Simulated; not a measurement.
# F_O in Al2O3 (R-3c): charge-transition levels and formation energies

Charge states of F_O in Al2O3 (R-3c), set against the band edges. Model: a cell of 80 host atoms with 1 O taken out and 1 F put in.

Method: place-levels on PBEsol runs: charge-transition levels and formation energies with image-charge correction and potential alignment at the atomic sites; PAW set soft_1.

Experimental background.

For Al2O3, alpha (corundum) (high-purity reference sample), “Multi-petahertz electron interference in Cr:Al2O3 solid-state material” (2018, pmc:5906618) quotes earlier work: band gap (optical band gap of host from absorption) 8.7 eV [literature value quoted for a high-purity sample; optical absorption edge, temperature …].

Report form: the programs' logs are mostly left out.

## Step 1: Starting point

The cell holds 80 atoms: 32 Al, 47 O and 1 F. Cell: a = 10.278 Å, b = 10.278 Å, c = 10.278 Å, α = 55.3°, β = 55.3°, γ = 55.3°. It derives from Al2O3 (space group R-3c). Nearest the centre at fractional (0.625, 0.278, 0.472): F49 at 0.00 Å, Al2 at 1.86 Å, Al41 at 1.86 Å, Al53 at 1.97 Å, Al54 at 1.97 Å, O16 at 2.53 Å, O80 at 2.53 Å, O58 at 2.62 Å.

Structure file:

Known beforehand: the electronic dielectric constant, (3.29, 3.29, 3.26), and the static one, (9.66, 9.66, 11.75), from a response run on this crystal (DFPT, PBEsol) at that run's own cell.

The cell's shortest repeat is 9.5 Å.

## Step 2: What was run first

Levels follow from differences of total energies between charge states, each relaxed by itself.

Each atom starts 0.05 Å or so off its site in a random direction: a symmetric start keeps its symmetry, and would miss off-centre moves and Jahn–Teller distortions. Forces are taken at one point at (¼, ¼, ¼). The cell holds 1 electron more than the neutral one, with a uniform background that keeps it neutral on the whole.

The sampling was tested on the host first: at the k-points planned (1x1x1 shifted 0.25 0.25 0.25) its energy lies 0.004 eV an atom from the dense-mesh value, under the bound of 0.02 eV set for this test; that bounds the host's error, not the defect's.

One of the inputs; charge, spin and start change from state to state.

qm1.relax/input.yaml reads:

```yaml
crystal:
  lattice:
    - [2.38665266, 1.37793456, 4.33762254]
    - [-2.38665266, 1.37793456, 4.33762254]
    - [0.0, -2.75586912, 4.33762254]
  atoms:
    - { symbol: Al, position: [0.6479532, 0.6479532, 0.6479532] }
    - { symbol: Al, position: [0.8520468, 0.8520468, 0.8520468] }
    - { symbol: Al, position: [0.1479532, 0.1479532, 0.1479532] }
    - { symbol: Al, position: [0.3520468, 0.3520468, 0.3520468] }
    - { symbol: O, position: [0.44416831, 0.05583169, 0.75] }
    - { symbol: O, position: [0.94416831, 0.25, 0.55583169] }
    - { symbol: O, position: [0.05583169, 0.75, 0.44416831] }
    - { symbol: O, position: [0.75, 0.44416831, 0.05583169] }
    - { symbol: O, position: [0.25, 0.55583169, 0.94416831] }
    - { symbol: O, position: [0.55583169, 0.94416831, 0.25] }
  supercell: [2, 2, 2]
  defects: [{ substitution: { at: 48, symbol: F } }]
total_charge: -1
basis:
  ecutwfc: 420
  xc_grid: 2
hamiltonian:
  xc: pbesol
  pseudopotentials: { kind: paw, paw: { folder: soft_1 }, xc_functional: pbe }
kpoints:
  mp_grid: { grid: [1, 1, 1], shift: [0.25, 0.25, 0.25] }
scf:
  occupations: { method: fixed }
  max_iter: 100
output:
  forces: true
  charged_corrections: { epsilon: [3.29, 3.29, 3.26], static_epsilon: [9.66, 9.66, 11.75] }
relax:
  f_tol: 0.02
  max_steps: 80
  random_displacement: { amplitude: 0.05, seed: 6392 }
checkpoint:
  write: "../qm1.relax.run"
  compress: false
  write_wavefunctions: true
  write_every: 100000
```

The run is started by

```console
dft run input.yaml --threads 4 --pin off --max-ram 7536MiB --backend cpu --events-out ev --progress --plain --runs-dir out
```

The relaxed structure is kept and the sampling changed to a 2×2×2 shifted mesh.

The run of this state that the levels use, under PBEsol:

qm1.point/input.yaml reads:

```yaml
crystal:
  checkpoint: "../qm1.relax.run"
  host: checkpoint
total_charge: -1
basis:
  ecutwfc: 420
  xc_grid: 2
hamiltonian:
  xc: pbesol
  pseudopotentials: { kind: paw, paw: { folder: soft_1 }, xc_functional: pbe }
kpoints:
  mp_grid: { grid: [2, 2, 2], shift: [0.5, 0.5, 0.5] }
scf:
  occupations: { method: fermi_dirac, width: 0.01 }
  max_iter: 100
output:
  forces: true
  eigenvalues: true
  charged_corrections:
    epsilon: [3.29, 3.29, 3.26]
    static_epsilon: [9.66, 9.66, 11.75]
    defect_position: [0.625, 0.277916, 0.472084]
  eigenstates: { localisation: true }
  populations: true
  band_densities: [{ bands: [v1, v1] }, { bands: [c1, c1] }]
  write_density: true
  write_potential: true
  volumetric_format: npy
checkpoint:
  read: "../qm1.relax.run"
  write: "../qm1.point.run"
  compress: false
  write_wavefunctions: false
  write_every: 100000
```

Relaxations under PBEsol at one point at (¼, ¼, ¼); times on 4 threads of Intel Xeon Platinum 8175M at 2.50GHz (Skylake/Cascade Lake), shared host:

```csv
charge,moment (μB),occupations,outcome,steps,largest displacement against the far atoms (Å),time
−1,0,fixed,converged,5,0.15,57 s
0,1,fixed,converged,5,0.14,2.1 min
+1,0,fixed,converged,5,0.14,60 s
```

Single points under PBEsol at a 2×2×2 shifted mesh; times on 4 threads of Intel Xeon Platinum 8175M at 2.50GHz (Skylake/Cascade Lake), shared host:

```csv
charge,moment (μB),occupations,outcome,time
−1,0,fermi-dirac,converged,56 s
0,1,fermi-dirac,converged,3.1 min
+1,0,fermi-dirac,converged,65 s
```

Distances (Å) from F49 to the nearest atoms after relaxation with PBEsol:

```csv
charge,moment (μB),1.,2.,3.,4.,5.,6.
−1,0,Al 1.93,Al 1.93,Al 2.19,Al 2.19,O 2.61,O 2.61
0,1,Al 1.94,Al 1.94,Al 2.19,Al 2.19,O 2.59,O 2.59
+1,0,Al 1.94,Al 1.94,Al 2.18,Al 2.18,O 2.58,O 2.58
```

## Step 3: place-levels, PBEsol

A charged cell interacts with its images and the background, and its potential has another zero than the host's. place-levels removes the first by a point-charge model, screened by the static dielectric constant since the ions have relaxed around the charge, and the second by comparing potentials at atoms far from the defect.

The host is a run of the defect-free crystal in the same cutoffs, grids and k-points, so that basis and sampling errors cancel in part in the differences. The host is run in a cell of 10 atoms on a matching mesh. Its band edges are searched through the zone by a band path, so the gap is smaller than, or equal to, that on the mesh. Chemical potentials are energies per atom of O (O2 molecule) and F (F2 molecule), run with the same functional and cutoff.

levels.point.yaml reads:

```yaml
host:
  run: host.point.run
states: [qm1.point.run, q0_M1.point.run, qp1.point.run]
geometry_from:
  qm1.point.run: qm1.relax.run
  q0_M1.point.run: q0_M1.relax.run
  qp1.point.run: qp1.relax.run
  host.point.run: host.relax.run
chemical_potentials:
  O:
    energy: -558.291301
    dataset: <sha256 of the dataset>
  F:
    energy: -797.650638
    dataset: "<sha256 of the dataset>"
epsilon: [3.29, 3.29, 3.26]
static_epsilon: [9.66, 9.66, 11.75]
vertical:
  - { from: qm1.point.run, to: qm1.point_neutral.run }
  - { from: qp1.point.run, to: qp1.point_neutral.run }
```

The run is started by

```console
dft place-levels levels.point.yaml -- --threads 4 --pin off --max-ram 7536MiB
```

It took 0.78 s on 4 threads of Intel Xeon Platinum 8175M at 2.50GHz (Skylake/Cascade Lake), shared host.

Levels between the charges placed, in eV above the valence top:

```csv
,gap (eV),(+1/0),(0/−1)
PBEsol,6.04,6.05,6.04
```

Corrections by state:

```csv
charge,moment (μB),image terms and alignment (eV),band filling (eV),ε used,"over the lowest of its charge, as the program ranks them, band filling apart (eV)"
+1,0.0,0.222,-,"principal values (9.66, 9.66, 11.75)",0.000
0,1.0,0.000,-0.542,-,0.000
−1,0.0,0.100,-1.429,"principal values (9.66, 9.66, 11.75)",0.000
```

The charged structures listed were also run neutral, and place-levels reads from each pair, by the potential or the spins, how wide the charge is by which they differ; that can be the carrier of either run.

```csv
charge,rms radius (Å),spread where it is widest against the cell (Å),wide from (Å),reading
+1,4.3,2.53,1.36,wide
−1,4.6,2.74,1.36,wide
```

The neutral runs of these pairs need not share the spin of the lowest neutral state, and very wide values only mean spread over the cell.

From the program's caveats on the states, each cut to its opening words:

- charge +1: it parts from the run at its places by a charge that spreads by about 2.5 Å along one vector (1.4 Å or more is wide), by its potential at epsilon [3.29, 3.29, [...]
- charge 0 (1 μB): a band-filling correction moves a carrier to the host's band edge, which changes its energy by -0.542 eV
- charge 0 (1 μB): its moments are held at its close (magnetization.spin_locking), by a field of 0.400 eV a Bohr magneton, and its energy and levels are of the state that this [...]
- charge −1: how wide its charge is, is not read beside other atoms or cores, and a band state would take no correction
- charge −1: a band-filling correction moves a carrier to the host's band edge, which changes its energy by -1.429 eV
- charge −1: the host's ions (past the first shell or, of a walk that freed a part, those that it held) aren't shown at rest: they stand up to 0.049 Å off their sites, 0.23 [...]

The host's formation energy from the elements is -3.093 eV per atom; it sets how far the chemical potentials can move.

Formation energies (eV), Al-rich (Δμ(Al) = 0.00 eV, Δμ(O) = -5.15 eV, Δμ(F) = 0.00 eV):

```csv
charge,Fermi level at the valence top,at the conduction bottom
+1,-7.38,-1.34
0,-1.33,-1.33
−1,4.71,-1.33
```

Formation energies (eV), O-rich (Δμ(O) = 0.00 eV, Δμ(Al) = -7.73 eV, Δμ(F) = 0.00 eV):

```csv
charge,Fermi level at the valence top,at the conduction bottom
+1,-2.22,3.82
0,3.83,3.83
−1,9.87,3.83
```

## Step 4: Effect of the sampling

The relaxations' own energies give the levels at their sampling, for comparison.

levels.relax_mesh.yaml reads:

```yaml
host:
  run: host.relax.run
states: [qm1.relax.run, q0_M1.relax.run, qp1.relax.run]
chemical_potentials:
  O:
    energy: -558.291301
    dataset: <sha256 of the dataset>
  F:
    energy: -797.650638
    dataset: "<sha256 of the dataset>"
```

The run is started by

```console
dft place-levels levels.relax_mesh.yaml -- --threads 4 --pin off --max-ram 7536MiB
```

The job ended after 0.26 s (4 threads).

Levels between neighbouring charges, in eV above the valence top:

```csv
,gap (eV),(+1/0),(0/−1)
"one point at (¼, ¼, ¼)",6.04,5.95,6.06
a 2×2×2 shifted mesh,6.04,6.05,6.04
```

Going from one point at (¼, ¼, ¼) to a 2×2×2 shifted mesh moves formation energies against the elements by up to 0.10 eV; band-filling terms, which differ between samplings, are in these energies.

## Step 5: What came out

```yaml
gap_of_the_host: 6.04 eV (PBEsol)
level_plus_1_over_0: 6.05 eV above the valence top, past the conduction bottom, not a change between lowest states (6.59 eV above the valence top without the band-filling term)
level_0_minus_1: 6.04 eV above the valence top, at the conduction bottom, not a change between lowest states (6.93 eV above the valence top without the band-filling term)
lowest_of_the_charges_placed_just_above_the_valence_top_0p02_ev: +1
lowest_of_the_charges_placed_just_below_the_conduction_bottom_0p02_ev: +1
lowest_formation_energy_at_mid_gap_of_the_charges_run_al_rich: -4.36 eV
lowest_formation_energy_at_mid_gap_of_the_charges_run_o_rich: 0.80 eV
```

**Reading.** Of the charges placed (−1, 0 and +1), +1 is the lowest from 0.02 eV above the valence top to 0.02 eV below the conduction bottom, a gap of 6.04 eV. Charges above +1 were not placed, so these runs say nothing of levels that involve them. States placed: +1 at 0 μB; 0 at 1 μB; −1 at 0 μB. Other spin states or structures, where not listed, weren't placed. The program finds carriers beyond a band edge of the host and adds a band-filling term at charge −1 (-1.43 eV) and 0 (-0.54 eV); steps to such a charge show no bound level, and a defect level inside a band would be read the same way. F is taken at its element; compounds, which aren't counted here, bound the chemical potentials and would shift these formation energies. The lowest formation energy (Al-rich) is negative across the gap, so the defect would form by itself: these chemical potentials lie beyond what competing compounds allow, or the host is unstable against it. Going from one point at (¼, ¼, ¼) to a 2×2×2 shifted mesh moves formation energies against the elements by up to 0.10 eV; band-filling terms, which differ between samplings, are in these energies. Limits: PBEsol makes the gap too small and tends to spread out bound carriers; where a gas molecule sets a chemical potential or the host's formation energy, its binding is uncorrected; force components of up to 0.29 eV/Å remain in a run at the final settings.

Computed beside measured:

```
                                                                                                 quantity  measured           PBEsol
band gap (least gap of the host; the measured gap is an optical one, which needn't be the least gap) (eV)       8.7  6.04 (-2.66 eV)
```

Measured values from pmc:5906618 (2018).

How well it matches: The band gap is off by -2.66 eV: a clear miss. Local and semilocal functionals usually give gaps below the measured ones. An optical gap can lie under the band gap by the exciton's binding. Zero-point and thermal motion shift the measured gap.

[Logs are printed without paths, hosts, clocks, repeated set-up lines and the standing remarks that a program may print on its own settings, such as how far it seeks lower states.]

[Hosts, paths, dates, database ids (printed as entryN), source tags and the programs' standing remarks are cut or masked in the printed files.]

[Where a table of states has a column of steps, it counts the stored structures, which are thinned; the runs took as many ionic steps or more.]

[A defect's name tells the site on which it was built; relaxed atoms can leave that site.]

[For some hosts the program warned that the k-mesh of the response run may be too coarse for force constants and the static dielectric constant; such warnings are not shown here.]
